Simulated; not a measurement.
# Magnetic state of AlFe3 from several starts

Does AlFe3 prefer parallel or opposed moments?

Calculated with an electronic-structure code; PBEsol; plane-wave spin-polarised DFT, collinear, PAW, self-consistent single point; PAW set soft_1.

## 1. The structure

It takes space group Fm-3m (No. 225, cubic). The conventional cell has a = 5.774 Å, b = 5.774 Å, c = 5.774 Å, α = 90.00°, β = 90.00°, γ = 90.00°. Nearest to Al lie 8 Fe at 2.50 Å. Nearest to Fe lie 8 Fe at 2.50 Å. Nearest to Fe lie 4 Al at 2.50 Å and 4 Fe at 2.50 Å. Farther neighbours are not listed.

## 2. Run 1 (ferro +++)

The first start has every moment pointing the same way.

Contents of input.yaml:

```yaml
crystal:
  lattice:
    - [0.0, 2.8871421494, 2.8871421494]
    - [2.8871421494, 0.0, 2.8871421494]
    - [2.8871421494, 2.8871421494, 0.0]
  atoms:
    - { symbol: Al, position: [0.0, 0.0, 0.0] }
    - { symbol: Fe, position: [0.5, 0.5, 0.5], spin: 2.8 }
    - { symbol: Fe, position: [0.25, 0.25, 0.25], spin: 2.8 }
    - { symbol: Fe, position: [0.75, 0.75, 0.75], spin: 2.8 }
magnetization:
  spin_polarized: true
kpoints:
  mp_grid: { grid: [12, 12, 12] }
hamiltonian:
  xc: pbesol
  pseudopotentials: { kind: paw, paw: { folder: soft_1 }, xc_functional: pbe }
scf:
  occupations: { method: fermi_dirac, width: 0.1 }
  lower_state_search: "off"
checkpoint:
  write: ground.run
  compress: false
  write_wavefunctions: false
  write_every: 100000
output:
  write_density: true
  write_potential: true
  elf: true
  volumetric_format: npy
```

Run with:

```bash
$ dft run input.yaml --threads 4 --pin off --max-ram 8192MiB --backend cpu --events-out ev --progress --plain --runs-dir out
```

Numbers of over 12 decimals in the logs are rounded to 6 here.

What it wrote:

```text
Engine: dft, aarch64-unknown-linux-gnu
Pseudopotentials: kind: paw
Pseudopotential: Al, paw, valence charge 3, recommended cutoff 420 eV (normal), soft_1/Al.paw
Pseudopotential: Fe, paw, valence charge 16, recommended cutoff 420 eV (normal), soft_1/Fe.paw
Functional definition: PBEsol
  exchange = pbesol_x
  correlation = pbesol_c
Crystal: 4 atoms, lattice volume = 48.132 Å³
Basis set: ecut = 420 eV, 941 PW (Γ)
Bands: 36, of which v1, the nominal top of the filled ones, is band 26 counted from 1 (25 counted from 0)
Symmetry: 48 space group operations
Space group: Fm-3m (ITA 225), of the structure as read, at distance tolerance 3.6e-5 Å
Magnetic group: BNS 225.116 (UNI 1618), of the structure as read, at distance tolerance 3.6e-5 Å
k-points: 72 of 1728
Non-local potential: Al, projectors of the file, l = 0: 2, l = 1: 2, l = 2: 1
Non-local potential: Fe, projectors of the file, l = 0: 3, l = 1: 2, l = 2: 3, l = 3: 1
PAW form: soft (Blöchl's): semilocal exchange-correlation on the pseudo side does not see the compensation charge
PAW frozen core: Al, regenerated for the run's functional, and the local potential with it (the file was generated under x = pbe(κ = 0.804, μ = 0.219515), c = pbe(β = 0.066725))
PAW frozen core: Fe, regenerated for the run's functional, and the local potential with it (the file was generated under x = pbe(κ = 0.804, μ = 0.219515), c = pbe(β = 0.066725))
PAW one-centre angular grid: Al, 110 points (default); XC on 64 Gauss nodes
PAW one-centre angular grid: Fe, 590 points (default); XC on 64 Gauss nodes
Initial density: superposition of atomic densities (chi_scale 0.1, normalization cell)
Starting moments: Σ|m| = 8.4 μB on 3 of 4 sites
Initial wavefunctions: pseudopotential atomic-orbital guess
Functional: x = pbesol(κ = 0.804, μ = 0.123457), c = pbesol(β = 0.046)
iter 1 solved again at ethr=1.48e-3 eV; its pass at ethr=3.10e-3 eV (dr2=7.57e-1 eV) is discarded
SCF iter   1: F=—  HF=-13871.575085 eV  |F-HF|=—  |Δ(HF+E_count)|=         —  Δρ=5.47e-2 (↑5.47e-2 ↓3.52e-2)  dr2=7.61e-1  dr2_m=7.01e-1  M=6.697 μB ∫|m|=6.965 μB  β_m=0.30  ethr=1.48e-3  ⟨swp⟩=1.1  Hψ=24156  notcnv=0
preconditioner: auto → Kerker (q_TF=auto, 2.755 Å⁻¹)  [metal: Δε(μ)=0.003 eV  Ē_g=7.418 eV  σ=0.100 eV  W_gap=0.01  n_scr=14 (ndim 8)  ℏωp=27.8 eV  f_vac=0.000  D(μ)=4.03/eV (n_scr^D=58)]
spin=Collinear: Kerker preconditioning applied to the charge; magnetization (m = ρ↑ − ρ↓) channel mixes plain (no charge-response kernel on spin).
SCF iter   2: F=—  HF=-13871.715412 eV  |F-HF|=—  |Δ(HF+E_count)|=   1.40e-1  Δρ=3.54e-2 (↑3.54e-2 ↓2.75e-2)  dr2=4.03e-1  dr2_m=3.60e-1  M=6.608 μB ∫|m|=6.947 μB  β_m=0.30  ethr=1.48e-3  ⟨swp⟩=2.0  Hψ=6513  notcnv=0
SCF iter   3: F=—  HF=-13871.776684 eV  |F-HF|=—  |Δ(HF+E_count)|=   6.13e-2  Δρ=3.06e-2 (↑2.60e-2 ↓3.06e-2)  dr2=3.99e-1  dr2_m=2.75e-1  M=6.448 μB ∫|m|=6.862 μB  β_m=0.30  ethr=7.90e-4  ⟨swp⟩=2.0  Hψ=6972  notcnv=0  defer=89
SCF iter   4: F=—  HF=-13871.772481 eV  |F-HF|=—  |Δ(HF+E_count)|=   4.20e-3  Δρ=1.86e-2 (↑1.86e-2 ↓1.73e-2)  dr2=1.43e-1  dr2_m=1.20e-1  M=6.435 μB ∫|m|=6.879 μB  β_m=0.30  ethr=7.83e-4  ⟨swp⟩=2.0  Hψ=6364  notcnv=0  defer=89
SCF iter   5: F=—  HF=-13871.785362 eV  |F-HF|=—  |Δ(HF+E_count)|=   1.29e-2  Δρ=1.51e-2 (↑1.31e-2 ↓1.51e-2)  dr2=1.30e-2  dr2_m=8.23e-2  M=6.373 μB ∫|m|=6.855 μB  β_m=0.30  ethr=2.80e-4  ⟨swp⟩=2.1  Hψ=9196  notcnv=0  defer=171
SCF iter   6: F=—  HF=-13871.800314 eV  |F-HF|=—  |Δ(HF+E_count)|=   1.50e-2  Δρ=1.29e-2 (↑1.06e-2 ↓1.29e-2)  dr2=6.07e-3  dr2_m=5.97e-2  M=6.310 μB ∫|m|=6.822 μB  β_m=0.30  ethr=2.54e-5  ⟨swp⟩=1.9  Hψ=6276  notcnv=0  defer=171
SCF iter   7: F=—  HF=-13871.810575 eV  |F-HF|=—  |Δ(HF+E_count)|=   1.03e-2  Δρ=9.89e-3 (↑9.89e-3 ↓8.55e-3)  dr2=7.94e-4  dr2_m=3.74e-2  M=6.273 μB ∫|m|=6.803 μB  β_m=0.30  ethr=1.19e-5  ⟨swp⟩=2.0  Hψ=7470  notcnv=0  defer=171
SCF iter   8: F=—  HF=-13871.819602 eV  |F-HF|=—  |Δ(HF+E_count)|=   9.03e-3  Δρ=8.03e-3 (↑8.03e-3 ↓7.85e-3)  dr2=1.41e-3  dr2_m=2.74e-2  M=6.233 μB ∫|m|=6.779 μB  β_m=0.30  ethr=1.56e-6  ⟨swp⟩=2.5  Hψ=8327  notcnv=0  defer=171
SCF iter   9: F=—  HF=-13871.824577 eV  |F-HF|=—  |Δ(HF+E_count)|=   4.98e-3  Δρ=6.42e-3 (↑6.28e-3 ↓6.42e-3)  dr2=4.04e-5  dr2_m=1.78e-2  M=6.206 μB ∫|m|=6.762 μB  β_m=0.30  ethr=1.56e-6  ⟨swp⟩=2.0  Hψ=6961  notcnv=0  defer=171
[...]
spin-set hold released at iteration 14 (site moments contracting): the magnetisation degrees of freedom join the quasi-Newton model from the next iteration; the mixer history was flushed
SCF iter  15: F=—  HF=-13871.832743 eV  |F-HF|=—  |Δ(HF+E_count)|=   4.05e-4  Δρ=2.68e-3 (↑2.68e-3 ↓1.99e-3)  dr2=3.79e-4  dr2_m=2.34e-3  M=6.111 μB ∫|m|=6.689 μB  β_m=0.65  ethr=7.92e-8  ⟨swp⟩=2.0  Hψ=8582  notcnv=0  defer=171
SCF iter  16: F=—  HF=-13871.834350 eV  |F-HF|=—  |Δ(HF+E_count)|=   1.61e-3  Δρ=5.48e-3 (↑1.91e-3 ↓5.48e-3)  dr2=1.99e-2  dr2_m=3.21e-3  M=6.073 μB ∫|m|=6.658 μB  β_m=0.23  ethr=7.92e-8  ⟨swp⟩=2.9  Hψ=9350  notcnv=0  defer=171  recentre
SCF iter  17: F=—  HF=-13871.833207 eV  |F-HF|=—  |Δ(HF+E_count)|=   1.14e-3  Δρ=1.87e-3 (↑1.87e-3 ↓1.64e-3)  dr2=2.45e-5  dr2_m=1.35e-3  M=6.092 μB ∫|m|=6.671 μB  β_m=0.62  ethr=7.92e-8  ⟨swp⟩=2.7  Hψ=9358  notcnv=0  defer=171
SCF iter  18: F=—  HF=-13871.833737 eV  |F-HF|=—  |Δ(HF+E_count)|=   5.30e-4  Δρ=1.92e-4 (↑1.92e-4 ↓1.90e-4)  dr2=5.18e-5  dr2_m=2.18e-6  M=6.050 μB ∫|m|=6.626 μB  β_m=0.53  ethr=4.80e-8  ⟨swp⟩=2.8  Hψ=9790  notcnv=0  defer=171
SCF iter  19: F=—  HF=-13871.833733 eV  |F-HF|=—  |Δ(HF+E_count)|=   3.94e-6  Δρ=1.09e-4 (↑1.09e-4 ↓6.46e-5)  dr2=9.21e-6  dr2_m=6.42e-7  M=6.050 μB ∫|m|=6.626 μB  β_m=0.46  ethr=4.80e-8  ⟨swp⟩=2.5  Hψ=8351  notcnv=0  defer=171
SCF iter  20: F=—  HF=-13871.833732 eV  |F-HF|=—  |Δ(HF+E_count)|=   4.31e-7  Δρ=4.04e-5 (↑3.68e-5 ↓4.04e-5)  dr2=2.22e-6  dr2_m=9.61e-8  M=6.050 μB ∫|m|=6.625 μB  β_m=0.71  ethr=1.81e-8  ⟨swp⟩=2.3  Hψ=6782  notcnv=0  defer=171
iter 21 met the thresholds in force, and the SCF goes on: an eigenvalue changes by 0.58 meV, over its tolerance of 0.50 meV (output.eigenvalues, Limitations)
SCF iter  21: F=-13871.833733 eV  HF=-13871.833733 eV  |F-HF|=9.24e-9  |Δ(HF+E_count)|=   3.34e-8  Δρ=3.91e-6 (↑3.86e-6 ↓3.91e-6)  dr2=1.65e-8  dr2_m=1.24e-9  M=6.050 μB ∫|m|=6.625 μB  β_m=0.79  ethr=1.96e-10  ⟨swp⟩=6.0  Hψ=15368  notcnv=0
SCF iter  22: F=-13871.833732 eV  HF=-13871.833733 eV  |F-HF|=2.03e-7  |Δ(HF+E_count)|=   1.88e-8  Δρ=1.37e-5 (↑6.67e-6 ↓1.37e-5)  dr2=2.16e-7  dr2_m=6.23e-9  M=6.050 μB ∫|m|=6.625 μB  β_m=0.89  ethr=3.23e-11  ⟨swp⟩=2.0  Hψ=8564  notcnv=0  recentre
SCF iter  23: F=-13871.833733 eV  HF=-13871.833733 eV  |F-HF|=1.46e-9  |Δ(HF+E_count)|=   1.08e-8  Δρ=1.66e-6 (↑6.06e-7 ↓1.66e-6)  dr2=2.01e-9  dr2_m=2.24e-10  M=6.050 μB ∫|m|=6.625 μB  ethr=3.23e-11  ⟨swp⟩=1.0  Hψ=12531  notcnv=0
SCF 1 converged in 23 iterations: F = -13871.833733 eV  dr2 = 2.01e-9
  greatest PAW one-centre occupation: 1.001 electrons in one spin orbital (limit 2), on the Fe atom at site 1 (counted from 0), in its partial waves of l = 1
SCF converged after 23 iterations
an eigenvalue changed by more than its tolerance at an iteration that met the thresholds in force, so the SCF went on 1 time: the last check found none over its tolerance
Magnetization: 6.0496 μB (28.5248 up, 22.4752 down)
Absolute magnetization: 6.6253 μB (∫|ρ↑−ρ↓|, with the PAW one-centre terms)
Spin contamination: 0.1314 ħ² per cell (⟨S²⟩ above its minimum at these occupations)
Per-site moments (μB) at R_I (Å): [(-0.079003, 1.031390), (2.407061, 1.031390), (1.941210, 1.031390), (1.941210, 1.031390)]
Free energy (F): -13871.833733 eV
Harris-Foulkes:  -13871.833733 eV  (|F-HF|=1.46e-9)
Internal energy: -13871.707811 eV  (E = F + TS)
E sigma→0 (E₀):  -13871.770772 eV
Entropy (-TS):   -0.125922 eV (-31.480 meV/atom)
Fermi energy:    15.507575 eV
--- Per-component energies (eV) ---
  E_band       = -741.362794
  E_kinetic    = 1017.322758
  E_local      = -7614.599268  (includes V_loc(G=0)·N_el)
  E_nonlocal   = 884.267690
  E_hartree    = 3202.128157
  E_xc         = -367.984572
  E_vxc        = -455.705264  (∫ρ·V_xc dr)
  E_paw        = -4509.449038  (= ΣΔE_a)
  E_vpaw       = -976.901966  (= ΣTr[D̂ρ^β])
  E_aug_tail   = -0.002985  (compensation charges beyond the density's cutoff)
  E_ewald      = -6483.947300
  E_core_change = 0.556745  (= ΣΔE_core)
  E_smearing   = -0.125922  (= −TS)
  E_closure    = 0.000000  (closes the sum)
  Σ components = -13871.833733   (vs F -13871.833733, Δ=0.00e0)
--- Band table (eV; the first three rows and the last of 144) ---
  k-point 0 ↑: bands = [... 22 lower, 14.4016, 14.5858, 14.5858, 14.5858, 14.9240, 14.9240, 20.9872, 20.9872, ... 6 higher]
  k-point 1 ↑: bands = [... 22 lower, 14.3900, 14.4918, 14.5232, 14.5232, 14.9412, 14.9412, 19.7879, 20.6392, ... 6 higher]
  k-point 2 ↑: bands = [... 22 lower, 14.3032, 14.3032, 14.4313, 14.4313, 14.9566, 14.9566, 18.3424, 20.2705, ... 6 higher]
  k-point 71 ↓: bands = [... 22 lower, 15.2841, 15.8404, 16.6974, 16.6974, 16.8064, 16.8277, 17.3939, 17.3978, ... 6 higher]
```

The job ended after 8.1 s (4 threads of Arm Neoverse V1, shared host; peak memory 0.45 GiB).

Reading the cycles: dr2 is the Hartree energy of the density residual (eV), the measure of convergence; HF is the Harris–Foulkes estimate of the energy, which meets the free energy F at convergence.

Site moment by atom:

```csv
atom,site moment (μB)
Al1,-0.08
Fe2,2.41
Fe3,1.94
Fe4,1.94
```

The run ends ferromagnetic, with moments up to 2.41 μB.

Spin density in the ac plane of the conventional cell at fractional y = 0.000, with atoms of Al and Fe within 0.2 Å of it.

Values in e/Å³, 16 rows by 16 columns, each cell a mean:
```
0.0 0.0 0.0 0.0 0.0 0.1 0.6 2.4 3.3 1.2 0.2 0.0 0.0 0.0 0.0 0.0
0.0 0.0 0.0 0.0 0.0 0.0 0.1 0.6 0.9 0.3 0.0 0.0 0.0 0.0 0.0 0.0
0.0 0.0 0.0 0.0 0.0 0.0 0.0 0.1 0.1 0.0 0.0 0.0 0.0 0.0 0.0 0.0
0.0 0.0 0.0 0.0 0.0 0.0 0.0 0.0 0.0 0.0 0.0 0.0 0.0 0.0 0.0 0.0
0.0 0.0 0.0 0.0 0.0 0.0 0.0 0.0 0.0 0.0 0.0 0.0 0.0 0.0 0.0 0.0
0.3 0.1 0.0 0.0 0.0 0.0 0.0 0.0 0.0 0.0 0.0 0.0 0.0 0.0 0.0 0.2
1.8 0.6 0.1 0.0 0.0 0.0 0.0 0.0 0.0 0.0 0.0 0.0 0.0 0.0 0.3 1.2
4.4 1.8 0.3 0.0 0.0 0.0 0.0 0.0 0.0 0.0 0.0 0.0 0.0 0.1 0.9 3.3
3.3 1.2 0.2 0.0 0.0 0.0 0.0 0.0 0.0 0.0 0.0 0.0 0.0 0.1 0.6 2.4
0.9 0.3 0.0 0.0 0.0 0.0 0.0 0.0 0.0 0.0 0.0 0.0 0.0 0.0 0.1 0.6
0.1 0.0 0.0 0.0 0.0 0.0 0.0 0.0 0.0 0.0 0.0 0.0 0.0 0.0 0.0 0.1
0.0 0.0 0.0 0.0 0.0 0.0 0.0 0.0 0.0 0.0 0.0 0.0 0.0 0.0 0.0 0.0
0.0 0.0 0.0 0.0 0.0 0.0 0.0 0.0 0.0 0.0 0.0 0.0 0.0 0.0 0.0 0.0
0.0 0.0 0.0 0.0 0.0 0.0 0.0 0.2 0.3 0.1 0.0 0.0 0.0 0.0 0.0 0.0
0.0 0.0 0.0 0.0 0.0 0.0 0.3 1.2 1.8 0.6 0.1 0.0 0.0 0.0 0.0 0.0
0.0 0.0 0.0 0.0 0.0 0.1 0.9 3.3 4.4 1.8 0.3 0.0 0.0 0.0 0.0 0.0
```
Columns run along a (5.8 Å), rows up along c (5.8 Å), edges of the conventional cell, whose origin can differ from the input's. Atoms in or near the plane, at fractional coordinates: Al at (0.00, 0.00), Al at (0.50, 0.50), Fe at (0.50, 0.00), Fe at (0.00, 0.50).

Valence density in the ac plane of the conventional cell at fractional y = 0.000, with atoms of Al and Fe within 0.2 Å of it. It is the smooth field of the valence electrons, not physical close to the nuclei.

Values in e/Å³, 16 rows by 16 columns, each cell a mean:
```
 0  0  0  0  0  0  3 14 19  7  1  0  0  0  0  0
 0  0  0  0  0  0  1  3  4  1  0  0  0  0  0  0
 0  0  0  0  0  0  0  0  0  0  0  0  0  0  0  0
 0  0  0  0  0  0  0  0  0  0  0  0  0  0  0  0
 0  0  0  0  0  0  0  0  0  0  0  0  0  0  0  0
 1  1  0  0  0  0  0  0  0  0  0  0  0  0  0  1
10  4  1  0  0  0  0  0  0  0  0  0  0  0  1  7
26 10  1  0  0  0  0  0  0  0  0  0  0  0  4 19
19  7  1  0  0  0  0  0  0  0  0  0  0  0  3 14
 4  1  0  0  0  0  0  0  0  0  0  0  0  0  1  3
 0  0  0  0  0  0  0  0  0  0  0  0  0  0  0  0
 0  0  0  0  0  0  0  0  0  0  0  0  0  0  0  0
 0  0  0  0  0  0  0  0  0  0  0  0  0  0  0  0
 0  0  0  0  0  0  0  1  1  1  0  0  0  0  0  0
 0  0  0  0  0  0  1  7 10  4  1  0  0  0  0  0
 0  0  0  0  0  0  4 19 26 10  1  0  0  0  0  0
```
Columns run along a (5.8 Å), rows up along c (5.8 Å), edges of the conventional cell, whose origin can differ from the input's. Atoms in or near the plane, at fractional coordinates: Al at (0.00, 0.00), Al at (0.50, 0.50), Fe at (0.50, 0.00), Fe at (0.00, 0.50).

ELF in the ac plane of the conventional cell at fractional y = 0.000, with atoms of Al and Fe within 0.2 Å of it. It is the smooth field of the valence electrons, not physical close to the nuclei.

Ten even steps from '_' (0.09) to '@' (0.83), each cell a mean:
```
____==++--..::##%%==..::==++::__
..--++++==::..::--::..--==++==::
++++++====--::......----==++++++
======----====------==----======
..::------==++++++++++==------::
....::--==++++====++++++==--....
++--..::==++--____..++++--..::==
@@++....==++..__--__==++--..--%%
%%==..::==++::______==++--..::##
--::..--==++==::..--++++==::..::
....----==++++++++++++====--::..
----==----============----====--
++++++==------::..::------==++++
==++++++==--........::--==++++==
__..++++--..::==++--..::==++--__
--__==++--..--%%@@++....==++..__
```
Columns run along a (5.8 Å), rows up along c (5.8 Å), edges of the conventional cell, whose origin can differ from the input's. Atoms in or near the plane, at fractional coordinates: Al at (0.00, 0.00), Al at (0.50, 0.50), Fe at (0.50, 0.00), Fe at (0.00, 0.50).

## 3. Start 2: ferri +−−

Now an order with opposed moments, at the same cutoff and smearing.

input.yaml, the sections that differ from step 2:

```yaml
crystal:
  lattice:
    - [0.0, 2.8871421494, 2.8871421494]
    - [2.8871421494, 0.0, 2.8871421494]
    - [2.8871421494, 2.8871421494, 0.0]
  atoms:
    - { symbol: Al, position: [0.0, 0.0, 0.0] }
    - { symbol: Fe, position: [0.5, 0.5, 0.5], spin: 2.8 }
    - { symbol: Fe, position: [0.25, 0.25, 0.25], spin: -2.8 }
    - { symbol: Fe, position: [0.75, 0.75, 0.75], spin: -2.8 }
# magnetization, kpoints, hamiltonian, scf, checkpoint: as in step 2
# output: removed
```

What it wrote:

```text
[...]
Crystal: 4 atoms, lattice volume = 48.132 Å³
Basis set: ecut = 420 eV, 941 PW (Γ)
Bands: 36, of which v1, the nominal top of the filled ones, is band 26 counted from 1 (25 counted from 0)
Symmetry: 48 space group operations
[...]
k-points: 72 of 1728
[...]
Starting moments: Σ|m| = 8.4 μB on 3 of 4 sites
[...]
SCF iter   1: F=—  HF=-13870.783794 eV  |F-HF|=—  |Δ(HF+E_count)|=         —  Δρ=7.69e-2 (↑7.69e-2 ↓6.86e-2)  dr2=3.03e0  dr2_m=1.63e0  M=-1.098 μB ∫|m|=6.631 μB  β_m=0.30  ethr=3.10e-3  ⟨swp⟩=4.7  Hψ=17875  notcnv=0  defer=32
[...]
SCF iter  28: F=—  HF=-13871.483383 eV  |F-HF|=—  |Δ(HF+E_count)|=   2.62e-2  Δρ=2.24e-2 (↑2.24e-2 ↓2.14e-2)  dr2=2.59e-2  dr2_m=1.92e-1  M=2.987 μB ∫|m|=3.153 μB  β_m=0.30  ethr=1.61e-5  ⟨swp⟩=1.9  Hψ=5447  notcnv=0  defer=188
[...]
spin-set hold released at iteration 28 (site moments' squared step at or under half its running peak, from the soft ceiling on): the magnetisation degrees of freedom join the quasi-Newton model from the next iteration; the mixer history was flushed
SCF iter  29: F=—  HF=-13871.502317 eV  |F-HF|=—  |Δ(HF+E_count)|=   1.89e-2  Δρ=2.33e-2 (↑1.67e-2 ↓2.33e-2)  dr2=4.59e-2  dr2_m=1.64e-1  M=3.020 μB ∫|m|=3.194 μB  β_m=0.65  ethr=1.61e-5  ⟨swp⟩=2.0  Hψ=6917  notcnv=0  defer=188
[...]
SCF iter  64: F=—  HF=-13871.604734 eV  |F-HF|=—  |Δ(HF+E_count)|=   3.31e-2  Δρ=1.53e-2 (↑1.43e-2 ↓1.53e-2)  dr2=2.38e-2  dr2_m=9.08e-2  M=3.833 μB ∫|m|=4.144 μB  ethr=1.96e-6  ⟨swp⟩=1.0  Hψ=14567  notcnv=0
[...]
iteration 64: the SCF's residuals had fallen too slowly under its mixing. It goes on by minimising its free energy, and can end on another state than longer mixing would; under `scf.algorithm: density_mixing` no SCF does so, but by `scf.convergence.dm_fallback`
SCF iter  65: F=—  HF=-13871.841038 eV  |F-HF|=—  |Δ(HF+E_count)|=   2.36e-1  Δρ=6.80e-3 (↑6.28e-3 ↓6.80e-3)  dr2=5.02e-2  dr2_m=2.35e-3  M=5.967 μB ∫|m|=6.498 μB  ethr=1.96e-6  ⟨swp⟩=4.9  Hψ=39250  notcnv=0
[...]
SCF iter  69: F=-13871.833733 eV  HF=-13871.833733 eV  |F-HF|=1.91e-9  |Δ(HF+E_count)|=  7.64e-11  Δρ=7.67e-6 (↑7.67e-6 ↓6.16e-6)  dr2=4.84e-9  dr2_m=1.99e-8  M=6.049 μB ∫|m|=6.625 μB  ethr=9.41e-12  ⟨swp⟩=1.0  Hψ=17659  notcnv=0
SCF 1 converged in 69 iterations: F = -13871.833733 eV  dr2 = 4.84e-9
[...]
SCF converged after 69 iterations
Magnetization: 6.0494 μB (28.5247 up, 22.4753 down)
Absolute magnetization: 6.6250 μB (∫|ρ↑−ρ↓|, with the PAW one-centre terms)
[...]
Per-site moments (μB) at R_I (Å): [(-0.078994, 1.031390), (2.407116, 1.031390), (1.941082, 1.031390), (1.941082, 1.031390)]
Free energy (F): -13871.833733 eV
[...]
Internal energy: -13871.707812 eV  (E = F + TS)
E sigma→0 (E₀):  -13871.770772 eV
Entropy (-TS):   -0.125921 eV (-31.480 meV/atom)
Fermi energy:    15.507525 eV
[...]
--- Band table (eV; the first three rows and the last of 144) ---
  k-point 0 ↑: bands = [... 22 lower, 14.4016, 14.5859, 14.5859, 14.5859, 14.9241, 14.9241, 20.9872, 20.9872, ... 6 higher]
  k-point 1 ↑: bands = [... 22 lower, 14.3900, 14.4919, 14.5233, 14.5233, 14.9413, 14.9413, 19.7879, 20.6392, ... 6 higher]
  k-point 2 ↑: bands = [... 22 lower, 14.3033, 14.3033, 14.4314, 14.4314, 14.9566, 14.9566, 18.3424, 20.2705, ... 6 higher]
  k-point 71 ↓: bands = [... 22 lower, 15.2841, 15.8403, 16.6973, 16.6973, 16.8064, 16.8277, 17.3939, 17.3977, ... 6 higher]
```

The job ended after 38 s (4 threads; peak memory 0.91 GiB).

Site moment by atom:

```csv
atom,site moment (μB)
Al1,-0.08
Fe2,2.41
Fe3,1.94
Fe4,1.94
```

The run ends ferromagnetic, with moments up to 2.41 μB; some typed moments turned over.

[end of part 1 of 2]

[Logs and program files are shortened in this print: banners, set-up blocks, solver, clock and traceback lines can be left out without a mark of their own.]

[Logs are printed without paths, hosts, clocks, repeated set-up lines and the standing remarks that a program may print on its own settings, such as how far it seeks lower states.]

[Hosts, paths, dates, database ids (printed as entryN), source tags and the programs' standing remarks are cut or masked in the printed files.]

[Where a cell is said to come from a database of computed structures, the database is the Materials Project.]
